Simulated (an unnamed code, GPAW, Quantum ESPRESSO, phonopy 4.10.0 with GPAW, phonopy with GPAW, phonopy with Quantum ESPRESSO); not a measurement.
# GaAs: vibrational entropy S against temperature, fitted and tested on a withheld row

System: GaAs, 1 Ga and 1 As in the cell, space group F-43m. Cell as run: a = 3.982, b = 3.982, c = 3.982 Å, angles 60.0, 60.0, 60.0°, 2 atoms.

Method: DFT LDA, scalar-relativistic, plane waves, GPAW PAW setups (phonopy 4.10.0 with GPAW 26.7.0). Settings shared by all rows: cutoff 500 eV, smearing width 0.01 eV, 5×5×5 k-mesh, own relaxed cell on, 2×2×2 supercell, displacement 0.01 Å, n displaced cells 2. These are harmonic frequencies at zero temperature: anharmonic shifts and linewidths and thermal expansion are left out. The q mesh stands for a supercell only 7.9 Å across, so branches between the solved wavevectors are rough.

Harmonic thermodynamic functions per atom, summed by phonopy over a mesh off the zone centre; melting is ignored.

Computed values, one withheld:

| temperature (K) | vibrational entropy S (J/mol-atom/K) |
| --- | --- |
| 0 | 0.00 |
| 50 | 4.28 |
| 100 | 11.49 |
| 200 | 24.03 |
| 300 | 33.04 |
| 400 | 39.80 |
| 500 | 45.18 |
| 600 | ? |
| 700 | 53.40 |
| 800 | 56.69 |
| 900 | 59.60 |
| 1000 | 62.20 |

**Question.** What vibrational entropy S should the row at temperature = 600 K hold? Fit a suitable law to the other rows.

**Law.** At high temperature the harmonic entropy is S = 3R [ln(T/θ₀) + 1] + b/T², with kθ₀ the geometric mean of ħω, so S − 3R ln T is a straight line in 1/T² (3R = 24.943 J/(mol K), T in K). Only rows from 300 K up are used. In symbols, S − 3R ln T = c0 + c1 (10⁴/T²), with vibrational entropy S in J/mol-atom/K.

**Fit.** Least squares on 7 rows: the means are 0.0388556 for 10⁴/T² and -109.849 for S − 3R ln T; the sums about the means are Sxx = 0.00819644 and Sxy = 0.070197. So c1 = Sxy/Sxx = 8.5643 and c0 = -109.849 − c1 × 0.0388556 = -110.182.

| temperature (K) | 10⁴/T² | S − 3R ln T | computed | fit | computed − fit |
| --- | --- | --- | --- | --- | --- |
| 300 | 0.11111 | -109.2317 | 33.04 | 33.041 | -0.001 |
| 400 | 0.0625 | -109.6475 | 39.80 | 39.801 | -0.001 |
| 500 | 0.04 | -109.8335 | 45.18 | 45.174 | 0.006 |
| 700 | 0.020408 | -110.0062 | 53.40 | 53.399 | 0.001 |
| 800 | 0.015625 | -110.0469 | 56.69 | 56.689 | 0.001 |
| 900 | 0.012346 | -110.0749 | 59.60 | 59.599 | 0.001 |
| 1000 | 0.01 | -110.1029 | 62.20 | 62.207 | -0.007 |

The intercept is 3R (1 − ln θ₀), so θ₀ = exp(1 − c0/3R) = 225 K, or 157 cm⁻¹.

**Prediction.** At temperature = 600 K, 10⁴/T² = 0.027778, the fit gives S − 3R ln T = -109.9441, so the law predicts 49.617 J/mol-atom/K. The computed value is 49.62 J/mol-atom/K, within one unit of its last digit of the prediction. The row lies between fitted rows, so this is an interpolation.

The run (GPAW, forces on displaced supercells, LDA, GaAs, 2 atoms in the unit cell, k-mesh 5×5×5, supercell 2×2×2) took 2.5 min on 4 MPI ranks of Intel Xeon Platinum 8559C (Emerald Rapids), shared host.

[Hosts, paths, dates, database ids (printed as entryN), source tags and the programs' standing remarks are cut or masked in the printed files.]

[This study's Quantum ESPRESSO runs used version 7.5.]
